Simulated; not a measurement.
## RbMnF3: which magnetic order is lowest

Aim: find out whether RbMnF3 carries moments, and which collinear order costs least.

Program: an electronic-structure code. Level of theory: PBEsol with U = 4 eV on Mn d; plane-wave spin-polarised DFT, collinear, PAW, self-consistent single point; PAW set soft_1. Results are calculated unless marked as measured.

## 1. Starting point

The structure is cubic, space group Pm-3m (No. 221). Conventional cell: a = 4.232 Å, b = 4.232 Å, c = 4.232 Å, α = 90.00°, β = 90.00°, γ = 90.00°. Rb has 12 F at 2.99 Å nearest. Mn has 6 F at 2.12 Å nearest. Nearest to F lie 2 Mn at 2.12 Å and 4 Rb at 2.99 Å. Farther neighbours and most contacts between anions are not listed.

## 2. Run 1 (ferro +)

The density is converged from the given moments; the state reached depends on that start.

All moments start parallel, the simplest order.

Contents of input.yaml:

```yaml
crystal:
  lattice:
    - [4.23247214, 0.0, 0.0]
    - [0.0, 4.23247214, 0.0]
    - [0.0, 0.0, 4.23247214]
  atoms:
    - { symbol: Rb, position: [0.0, 0.0, 0.0] }
    - { symbol: Mn, position: [0.5, 0.5, 0.5], spin: 4.5 }
    - { symbol: F, position: [0.5, 0.0, 0.5] }
    - { symbol: F, position: [0.5, 0.5, 0.0] }
    - { symbol: F, position: [0.0, 0.5, 0.5] }
magnetization:
  spin_polarized: true
kpoints:
  mp_grid: { grid: [6, 6, 6] }
hamiltonian:
  xc: pbesol
  hubbard:
    sites: [{ species: Mn, l: d, u_eff: 4.0 }]
    projectors: ortho-atomic
  pseudopotentials: { kind: paw, paw: { folder: soft_1 }, xc_functional: pbe }
scf:
  occupations: { method: fermi_dirac, width: 0.05 }
checkpoint:
  write: ground.run
  compress: false
  write_wavefunctions: false
  write_every: 100000
```

The run is started by

```bash
dft run input.yaml --threads 4 --pin off --max-ram 8192MiB --backend cpu --events-out ev --progress --plain --runs-dir out
```

Numbers of over 12 decimals in the logs are rounded to 6 here.

Output:

```text
Engine: dft, x86_64-unknown-linux-gnu
Pseudopotentials: kind: paw
Pseudopotential: Rb, paw, valence charge 9, recommended cutoff 420 eV (normal), soft_1/Rb.paw
Pseudopotential: Mn, paw, valence charge 15, recommended cutoff 420 eV (normal), soft_1/Mn.paw
Pseudopotential: F, paw, valence charge 7, recommended cutoff 420 eV (normal), soft_1/F.paw
Functional definition: PBEsol
  exchange = pbesol_x
  correlation = pbesol_c
Crystal: 5 atoms, lattice volume = 75.820 Å³
Basis set: ecut = 420 eV, 1503 PW (Γ)
Bands: 30, of which v1, the nominal top of the filled ones, is band 23 counted from 1 (22 counted from 0)
Symmetry: 48 space group operations
Space group: Pm-3m (ITA 221), of the structure as read, at distance tolerance 4.2e-5 Å
Magnetic group: BNS 221.92 (UNI 1594), of the structure as read, at distance tolerance 4.2e-5 Å
k-points: 20 of 216
Non-local potential: Rb, projectors of the file, l = 0: 3, l = 1: 2, l = 2: 2
Non-local potential: Mn, projectors of the file, l = 0: 3, l = 1: 2, l = 2: 3, l = 3: 1
Non-local potential: F, projectors of the file, l = 0: 2, l = 1: 2, l = 2: 1
PAW form: soft (Blöchl's): semilocal exchange-correlation on the pseudo side does not see the compensation charge
PAW frozen core: Rb, regenerated for the run's functional, and the local potential with it (the file was generated under x = pbe(κ = 0.804, μ = 0.219515), c = pbe(β = 0.066725))
PAW frozen core: Mn, regenerated for the run's functional, and the local potential with it (the file was generated under x = pbe(κ = 0.804, μ = 0.219515), c = pbe(β = 0.066725))
PAW frozen core: F, regenerated for the run's functional, and the local potential with it (the file was generated under x = pbe(κ = 0.804, μ = 0.219515), c = pbe(β = 0.066725))
PAW one-centre angular grid: Rb, 110 points (default); XC on 64 Gauss nodes
PAW one-centre angular grid: Mn, 590 points (default); XC on 64 Gauss nodes
PAW one-centre angular grid: F, 110 points (default); XC on 64 Gauss nodes
Initial density: superposition of atomic densities (chi_scale 0.1, normalization cell, long waves kept (reshape's long-wave potential 0.00 eV rms))
Starting moments: Σ|m| = 4.5 μB on 1 of 5 sites
Initial wavefunctions: pseudopotential atomic-orbital guess
Functional: x = pbesol(κ = 0.804, μ = 0.123457), c = pbesol(β = 0.046)
SCF iter   1: F=—  HF=-9505.147118 eV  |F-HF|=—  |Δ(HF+E_count)|=         —  Δρ=4.04e-1 (↑1.70e-1 ↓4.04e-1)  dr2=2.31e2  dr2_m=1.32e1  M=2.167 μB ∫|m|=2.167 μB  β_m=0.30  ethr=3.10e-3  ⟨swp⟩=6.2  Hψ=5147  notcnv=0
preconditioner: auto → Kerker (q_TF=auto, 2.501 Å⁻¹)  [metal: Δε(μ)=0.001 eV  Ē_g=12.781 eV  σ=0.050 eV  W_gap=0.00  n_scr=18 (ndim 8)  ℏωp=25.2 eV  f_vac=0.003  D(μ)=11.21/eV (n_scr^D=178)]
spin=Collinear: Kerker preconditioning applied to the charge; magnetization (m = ρ↑ − ρ↓) channel mixes plain (no charge-response kernel on spin).
SCF iter   2: F=—  HF=-9491.259625 eV  |F-HF|=—  |Δ(HF+E_count)|=    1.39e1  Δρ=9.31e-2 (↑5.33e-2 ↓9.31e-2)  dr2=5.15e0  dr2_m=1.75e0  M=5.000 μB ∫|m|=5.000 μB  β_m=1.00  ethr=3.10e-3  ⟨swp⟩=4.0  Hψ=3504  notcnv=0  defer=44
preconditioner: auto → Resta (q_TF=auto, 2.501 Å⁻¹)  ε∞=4.8  [insulator: Δε(μ)=0.913 eV  Ē_g=11.841 eV  σ=0.050 eV  W_gap=1.00  n_scr=18 (ndim 8)  ℏωp=23.0 eV  f_vac=0.001  D(μ)=0.00/eV (n_scr^D=0)  ε∞_Penn≈4.8]
spin=Collinear: Resta preconditioning applied to the charge; magnetization (m = ρ↑ − ρ↓) channel mixes plain (no charge-response kernel on spin).
SCF iter   3: F=—  HF=-9489.900835 eV  |F-HF|=—  |Δ(HF+E_count)|=    1.36e0  Δρ=3.38e-2 (↑2.61e-2 ↓3.38e-2)  dr2=1.61e0  dr2_m=3.43e-2  M=5.000 μB ∫|m|=5.003 μB  β_m=1.00  ethr=3.10e-3  ⟨swp⟩=2.6  Hψ=2739  notcnv=0  defer=61
SCF iter   4: F=—  HF=-9490.238194 eV  |F-HF|=—  |Δ(HF+E_count)|=   3.37e-1  Δρ=1.80e-2 (↑1.80e-2 ↓8.77e-3)  dr2=3.27e-1  dr2_m=4.94e-2  M=5.000 μB ∫|m|=5.003 μB  β_m=0.30  ethr=3.10e-3  ⟨swp⟩=2.9  Hψ=2729  notcnv=0  defer=79
Mixer restart at iter 4: flushing history
spin-set hold released at iteration 4 (site moments contracting): the magnetisation degrees of freedom join the quasi-Newton model from the next iteration; the mixer history was flushed
SCF iter   5: F=—  HF=-9490.430089 eV  |F-HF|=—  |Δ(HF+E_count)|=   1.92e-1  Δρ=7.75e-3 (↑7.75e-3 ↓5.01e-3)  dr2=9.94e-2  dr2_m=1.45e-2  M=5.000 μB ∫|m|=5.004 μB  β_m=0.52  ethr=7.27e-4  ⟨swp⟩=2.5  Hψ=2300  notcnv=0  defer=70
SCF iter   6: F=—  HF=-9490.704333 eV  |F-HF|=—  |Δ(HF+E_count)|=   2.74e-1  Δρ=3.16e-3 (↑3.16e-3 ↓2.61e-3)  dr2=2.55e-2  dr2_m=1.58e-3  M=5.000 μB ∫|m|=5.003 μB  β_m=0.58  ethr=2.21e-4  ⟨swp⟩=3.1  Hψ=2462  notcnv=0  defer=70
SCF iter   7: F=—  HF=-9490.716191 eV  |F-HF|=—  |Δ(HF+E_count)|=   1.19e-2  Δρ=1.08e-3 (↑9.58e-4 ↓1.08e-3)  dr2=4.56e-3  dr2_m=8.46e-5  M=5.000 μB ∫|m|=5.003 μB  β_m=0.79  ethr=5.67e-5  ⟨swp⟩=2.8  Hψ=2523  notcnv=0  defer=62
SCF iter   8: F=—  HF=-9490.715903 eV  |F-HF|=—  |Δ(HF+E_count)|=   2.88e-4  Δρ=5.91e-4 (↑5.91e-4 ↓5.19e-4)  dr2=8.21e-4  dr2_m=1.36e-5  M=5.000 μB ∫|m|=5.002 μB  β_m=0.75  ethr=1.01e-5  ⟨swp⟩=2.2  Hψ=1905  notcnv=0  defer=62
SCF iter   9: F=—  HF=-9490.715734 eV  |F-HF|=—  |Δ(HF+E_count)|=   1.69e-4  Δρ=1.40e-4 (↑1.40e-4 ↓1.24e-4)  dr2=5.58e-5  dr2_m=5.49e-7  M=5.000 μB ∫|m|=5.002 μB  β_m=0.88  ethr=1.83e-6  ⟨swp⟩=2.0  Hψ=1834  notcnv=0  defer=62
SCF iter  10: F=—  HF=-9490.715732 eV  |F-HF|=—  |Δ(HF+E_count)|=   2.56e-6  Δρ=2.16e-5 (↑2.16e-5 ↓1.85e-5)  dr2=8.08e-7  dr2_m=9.96e-8  M=5.000 μB ∫|m|=5.002 μB  β_m=0.94  ethr=1.24e-7  ⟨swp⟩=2.8  Hψ=2074  notcnv=0  defer=62
SCF iter  11: F=—  HF=-9490.715733 eV  |F-HF|=—  |Δ(HF+E_count)|=   1.21e-6  Δρ=7.89e-6 (↑7.89e-6 ↓6.01e-6)  dr2=1.52e-7  dr2_m=2.49e-9  M=5.000 μB ∫|m|=5.002 μB  β_m=0.97  ethr=2.22e-10  ⟨swp⟩=3.0  Hψ=2924  notcnv=0
iter 12 met the thresholds in force, and the SCF goes on: an eigenvalue changes by 0.10 meV, over its tolerance of 0.06 meV (output.eigenvalues, Limitations)
SCF iter  12: F=-9490.715733 eV  HF=-9490.715733 eV  |F-HF|=1.25e-8  |Δ(HF+E_count)|=   1.77e-7  Δρ=2.20e-6 (↑2.20e-6 ↓1.39e-6)  dr2=7.55e-9  dr2_m=4.45e-10  M=5.000 μB ∫|m|=5.002 μB  β_m=0.98  ethr=2.22e-10  ⟨swp⟩=2.0  Hψ=2261  notcnv=0
SCF iter  13: F=-9490.715733 eV  HF=-9490.715733 eV  |F-HF|=4.89e-10  |Δ(HF+E_count)|=   1.95e-9  Δρ=4.83e-7 (↑4.40e-7 ↓4.83e-7)  dr2=4.69e-10  dr2_m=2.85e-12  M=5.000 μB ∫|m|=5.002 μB  ethr=1.68e-11  ⟨swp⟩=1.0  Hψ=3090  notcnv=0
SCF 1 converged in 13 iterations: F = -9490.715733 eV  dr2 = 4.69e-10
  greatest PAW one-centre occupation: 1.000 electrons in one spin orbital (limit 2), on the Mn atom at site 1 (counted from 0), in its partial waves of l = 1
SCF converged after 13 iterations
an eigenvalue changed by more than its tolerance at an iteration that met the thresholds in force, so the SCF went on 1 time: the last check found none over its tolerance
Magnetization: 5.0000 μB (25.0000 up, 20.0000 down)
Absolute magnetization: 5.0024 μB (∫|ρ↑−ρ↓|, with the PAW one-centre terms)
Spin contamination: 0.0043 ħ² per cell (⟨S²⟩ above its minimum at these occupations)
Per-site moments (μB) at R_I (Å): [(0.00090566, 1.234534), (4.232060, 0.872947378875), (0.050154, 0.872947378875), (0.050154, 0.872947378875), (0.050154, 0.872947378875)]
Free energy (F): -9490.715733 eV
Harris-Foulkes:  -9490.715733 eV  (|F-HF|=4.89e-10)
Internal energy: -9490.715733 eV  (E = F + TS)
E sigma→0 (E₀):  -9490.715733 eV
Fermi energy:    7.712155 eV
--- Per-component energies (eV) ---
  E_band       = -486.157255
  E_kinetic    = 1085.371885
  E_local      = -5188.872418  (includes V_loc(G=0)·N_el)
  E_nonlocal   = 924.994452
  E_hartree    = 1939.081309
  E_xc         = -456.170188
  E_vxc        = -558.000881  (∫ρ·V_xc dr)
  E_hubbard    = 0.437158  (on-site DFT+U / exact-exchange correction)
  E_vhub       = -9.535572  (the Hubbard potential's part of the band-sum identity)
  E_paw        = -4472.540552  (= ΣΔE_a)
  E_vpaw       = -618.279733  (= ΣTr[D̂ρ^β])
  E_aug_tail   = 0.002107  (compensation charges beyond the density's cutoff)
  E_ewald      = -3323.440135
  E_core_change = 0.420650  (= ΣΔE_core)
  E_smearing   = -0.000000  (= −TS)
  E_closure    = 0.000000  (closes the sum)
  Σ components = -9490.715733   (vs F -9490.715733, Δ=0.00e0)
Occupation matrices written to <dir>
```

The job ended after 7.3 s (4 threads of Intel Xeon Platinum 8488C (Sapphire Rapids), shared host; peak memory 0.5 GiB; 6.4 s of CPU time).

Site moment by atom:

| atom | site moment (μB) |
| --- | --- |
| Rb1 | 0.00 |
| Mn2 | 4.23 |
| F3 | 0.05 |
| F4 | 0.05 |
| F5 | 0.05 |

The run ends ferromagnetic, with moments up to 4.23 μB.

## 3. Order 2, typed as antiferro q=(1/2,1/2,1/2) +−

Wavevectors q are in fractions of the reciprocal vectors of the first cell as typed.

Now an order with opposed moments, at the same cutoff and smearing.

The shells start from the occupation matrices of the lowest run so far, in the hope that the orders share one orbital state.

The cell is doubled to 10 atoms to hold this order.

Contents of input.yaml:

```yaml
crystal:
  lattice:
    - [8.46494428, 0.0, 0.0]
    - [4.23247214, 4.23247214, 0.0]
    - [4.23247214, 0.0, 4.23247214]
  atoms:
    - { symbol: Rb, position: [0.0, 0.0, 0.0] }
    - { symbol: Rb, position: [0.5, 0.0, 0.0] }
    - { symbol: Mn, position: [0.75, 0.5, 0.5], spin: 4.5 }
    - { symbol: Mn, position: [0.25, 0.5, 0.5], spin: -4.5 }
    - { symbol: F, position: [0.0, 0.0, 0.5] }
    - { symbol: F, position: [0.5, 0.0, 0.5] }
    - { symbol: F, position: [0.0, 0.5, 0.0] }
    - { symbol: F, position: [0.5, 0.5, 0.0] }
    - { symbol: F, position: [0.5, 0.5, 0.5] }
    - { symbol: F, position: [0.0, 0.5, 0.5] }
magnetization:
  spin_polarized: true
kpoints:
  mp_grid: { grid: [3, 6, 6] }
hamiltonian:
  xc: pbesol
  hubbard:
    occupation_matrices:
      a1_more:
        matrix:
          - [0.995, 0.0, 0.0, 0.0, 0.0]
          - [0.0, 0.998, 0.0, 0.0, 0.0]
          - [0.0, 0.0, 0.998, 0.0, 0.0]
          - [0.0, 0.0, 0.0, 0.995, 0.0]
          - [0.0, 0.0, 0.0, 0.0, 0.998]
      a1_less:
        matrix:
          - [0.0705, 0.0, 0.0, 0.0, 0.0]
          - [0.0, 0.0256, 0.0, 0.0, 0.0]
          - [0.0, 0.0, 0.0256, 0.0, 0.0]
          - [0.0, 0.0, 0.0, 0.0705, 0.0]
          - [0.0, 0.0, 0.0, 0.0, 0.0256]
    sites:
      - { site: 2, l: d, u_eff: 4.0, starting_ns: [{ spin: up, occupation_matrix: a1_more }, { spin: down, occupation_matrix: a1_less }] }
      - { site: 3, l: d, u_eff: 4.0, starting_ns: [{ spin: up, occupation_matrix: a1_less }, { spin: down, occupation_matrix: a1_more }] }
    projectors: ortho-atomic
  pseudopotentials: { kind: paw, paw: { folder: soft_1 }, xc_functional: pbe }
scf:
  occupations: { method: fermi_dirac, width: 0.05 }
  lower_state_search: "off"
checkpoint:
  write: ground.run
  compress: false
  write_wavefunctions: false
  write_every: 100000
```

Output:

```text
[...]
Crystal: 10 atoms, lattice volume = 151.639 Å³
Basis set: ecut = 420 eV, 2975 PW (Γ)
Bands: 60, of which v1, the nominal top of the filled ones, is band 45 counted from 1 (44 counted from 0)
Symmetry: 48 space group operations
[...]
k-points: 10 of 108
[...]
Starting moments: Σ|m| = 9 μB on 2 of 10 sites
Starting magnetic order: antiferromagnet; a translation exchanges its spin sublattices: spin-degenerate at every k-point
[...]
SCF iter   1: F=—  HF=-19010.392071 eV  |F-HF|=—  |Δ(HF+E_count)|=         —  Δρ=3.01e-1 (↑3.01e-1 ↓3.01e-1)  dr2=4.42e2  dr2_m=2.35e1  M=0.000 μB ∫|m|=2.795 μB  β_m=0.30  ethr=3.10e-3  ⟨swp⟩=6.2  Hψ=2324  notcnv=0  defer=3
[...]
SCF iter  12: F=-18981.480948 eV  HF=-18981.480948 eV  |F-HF|=4.45e-9  |Δ(HF+E_count)|=   5.97e-8  Δρ=9.32e-7 (↑9.32e-7 ↓9.32e-7)  dr2=3.85e-9  dr2_m=1.71e-10  M=0.000 μB ∫|m|=9.664 μB  ethr=8.01e-11  ⟨swp⟩=1.0  Hψ=1429  notcnv=0
SCF 1 converged in 12 iterations: F = -18981.480948 eV  dr2 = 3.85e-9
[...]
SCF converged after 12 iterations
[...]
Magnetization: 0.0000 μB (45.0000 up, 45.0000 down)
Absolute magnetization: 9.6704 μB (∫|ρ↑−ρ↓|, with the PAW one-centre terms)
[...]
Per-site moments (μB) at R_I (Å): [(-3.975038736519286e-16, 1.234534), (3.9750387365192915e-16, 1.234534), (4.211716, 0.872947), (-4.211716, 0.872947), (3.076036088823361e-17, 0.872947378875), (-3.0760360888233254e-17, 0.872947378875), (3.423570865974486e-17, 0.872947378875), (-3.423570865974484e-17, 0.872947378875), (-3.887895398961087e-16, 0.872947), (4.594355607819527e-16, 0.872947)]
Free energy (F): -18981.480948 eV
[...]
Internal energy: -18981.480948 eV  (E = F + TS)
E sigma→0 (E₀):  -18981.480948 eV
Fermi energy:    7.358327 eV
[...]
--- Specified on-site occupations, and those of the state reported ---
  electrons in the specified blocks: 10.4036 specified, 10.4327 found
  site 3 (l=d) ↑: largest change of an orbital's occupation 0.0058; electrons 0.2178 specified, 0.2315 found; spectral distance 0.0083
  site 2 (l=d) ↓: largest change of an orbital's occupation 0.0058; electrons 0.2178 specified, 0.2315 found; spectral distance 0.0083
[...]
Occupation matrices written to <dir>
```

The job ended after 1.9 s (4 threads; peak memory 0.77 GiB).

Site moment by atom:

| atom | site moment (μB) |
| --- | --- |
| Rb1 | 0.00 |
| Rb2 | 0.00 |
| Mn3 | 4.21 |
| Mn4 | -4.21 |
| F5 | 0.00 |
| F6 | 0.00 |
| F7 | 0.00 |
| F8 | 0.00 |
| F9 | 0.00 |
| F10 | 0.00 |

The run ends antiferromagnetic, with moments up to 4.21 μB, 4.95 meV an atom below the first run in free energy.

## 4. Start 3: antiferro q=(0,1/2,1/2) +−

A self-consistent run from these starting moments shows which magnetic state they lead to.

To compare like with like, the orbital state of the lowest run so far is carried over.

The cell is doubled to 10 atoms to hold this order.

This run holds the same structure in another cell (a 8.465 → 4.232 Å, b 5.986 → 8.465 Å, α 60.0 → 45.0°, β 45.0 → 90.0°, γ 45.0 → 90.0°).

Contents of input.yaml:

```yaml
crystal:
  lattice:
    - [4.23247214, 0.0, 0.0]
    - [0.0, 8.46494428, 0.0]
    - [0.0, 4.23247214, 4.23247214]
  atoms:
    - { symbol: Rb, position: [0.0, 0.0, 0.0] }
    - { symbol: Rb, position: [0.0, 0.5, 0.0] }
    - { symbol: Mn, position: [0.5, 0.0, 0.5], spin: 4.5 }
    - { symbol: Mn, position: [0.5, 0.5, 0.5], spin: -4.5 }
    - { symbol: F, position: [0.5, 0.75, 0.5] }
    - { symbol: F, position: [0.5, 0.25, 0.5] }
    - { symbol: F, position: [0.5, 0.25, 0.0] }
    - { symbol: F, position: [0.5, 0.75, 0.0] }
    - { symbol: F, position: [0.0, 0.0, 0.5] }
    - { symbol: F, position: [0.0, 0.5, 0.5] }
magnetization:
  spin_polarized: true
kpoints:
  mp_grid: { grid: [6, 3, 6] }
hamiltonian:
  xc: pbesol
  hubbard:
    occupation_matrices:
      a1_more:
        matrix:
          - [0.9942, 0.0, 0.0, 0.0, 0.0]
          - [0.0, 0.998, 0.0, 0.0, 0.0]
          - [0.0, 0.0, 0.998, 0.0, 0.0]
          - [0.0, 0.0, 0.0, 0.9942, 0.0]
          - [0.0, 0.0, 0.0, 0.0, 0.998]
      a1_less:
        matrix:
          - [0.0763, 0.0, 0.0, 0.0, 0.0]
          - [0.0, 0.0263, 0.0, 0.0, 0.0]
          - [0.0, 0.0, 0.0263, 0.0, 0.0]
          - [0.0, 0.0, 0.0, 0.0763, 0.0]
          - [0.0, 0.0, 0.0, 0.0, 0.0263]
    sites:
      - { site: 2, l: d, u_eff: 4.0, starting_ns: [{ spin: up, occupation_matrix: a1_more }, { spin: down, occupation_matrix: a1_less }] }
      - { site: 3, l: d, u_eff: 4.0, starting_ns: [{ spin: up, occupation_matrix: a1_less }, { spin: down, occupation_matrix: a1_more }] }
    projectors: ortho-atomic
  pseudopotentials: { kind: paw, paw: { folder: soft_1 }, xc_functional: pbe }
scf:
  occupations: { method: fermi_dirac, width: 0.05 }
  lower_state_search: "off"
checkpoint:
  write: ground.run
  compress: false
  write_wavefunctions: false
  write_every: 100000
```

Output:

```text
[...]
Crystal: 10 atoms, lattice volume = 151.639 Å³
Basis set: ecut = 420 eV, 2995 PW (Γ)
Bands: 60, of which v1, the nominal top of the filled ones, is band 45 counted from 1 (44 counted from 0)
Symmetry: 16 space group operations
[...]
k-points: 24 of 108
[...]
Starting moments: Σ|m| = 9 μB on 2 of 10 sites
[...]
Free energy (F): -18981.466149 eV
[...]
Internal energy: -18981.466149 eV  (E = F + TS)
E sigma→0 (E₀):  -18981.466149 eV
Fermi energy:    7.640005 eV
[...]
--- Specified on-site occupations, and those of the state reported ---
  electrons in the specified blocks: 10.4278 specified, 10.4254 found
[...]
Occupation matrices written to <dir>
[key lines of the parts left out:]
SCF converged after 13 iterations
Magnetization: 0.0000 μB (45.0000 up, 45.0000 down)
```

Elapsed: 3.6 s, on 4 threads; peak memory 0.9 GiB.

Site moment by atom:

| atom | site moment (μB) |
| --- | --- |
| Rb1 | 0.00 |
| Rb2 | 0.00 |
| Mn3 | 4.22 |
| Mn4 | -4.22 |
| F5 | 0.00 |
| F6 | 0.00 |
| F7 | 0.00 |
| F8 | 0.00 |
| F9 | 0.05 |
| F10 | -0.05 |

The run ends antiferromagnetic, with moments up to 4.22 μB, 3.47 meV an atom below the first run in free energy.

(Part 1 of 2 ends here.)

[Logs and program files are shortened in this print: banners, set-up blocks, solver, clock and traceback lines can be left out without a mark of their own.]

[Logs are printed without paths, hosts, clocks, repeated set-up lines and the standing remarks that a program may print on its own settings, such as how far it seeks lower states.]

[Hosts, paths, dates, database ids (printed as entryN), source tags and the programs' standing remarks are cut or masked in the printed files.]

[Where a cell is said to come from a database of computed structures, the database is the Materials Project.]
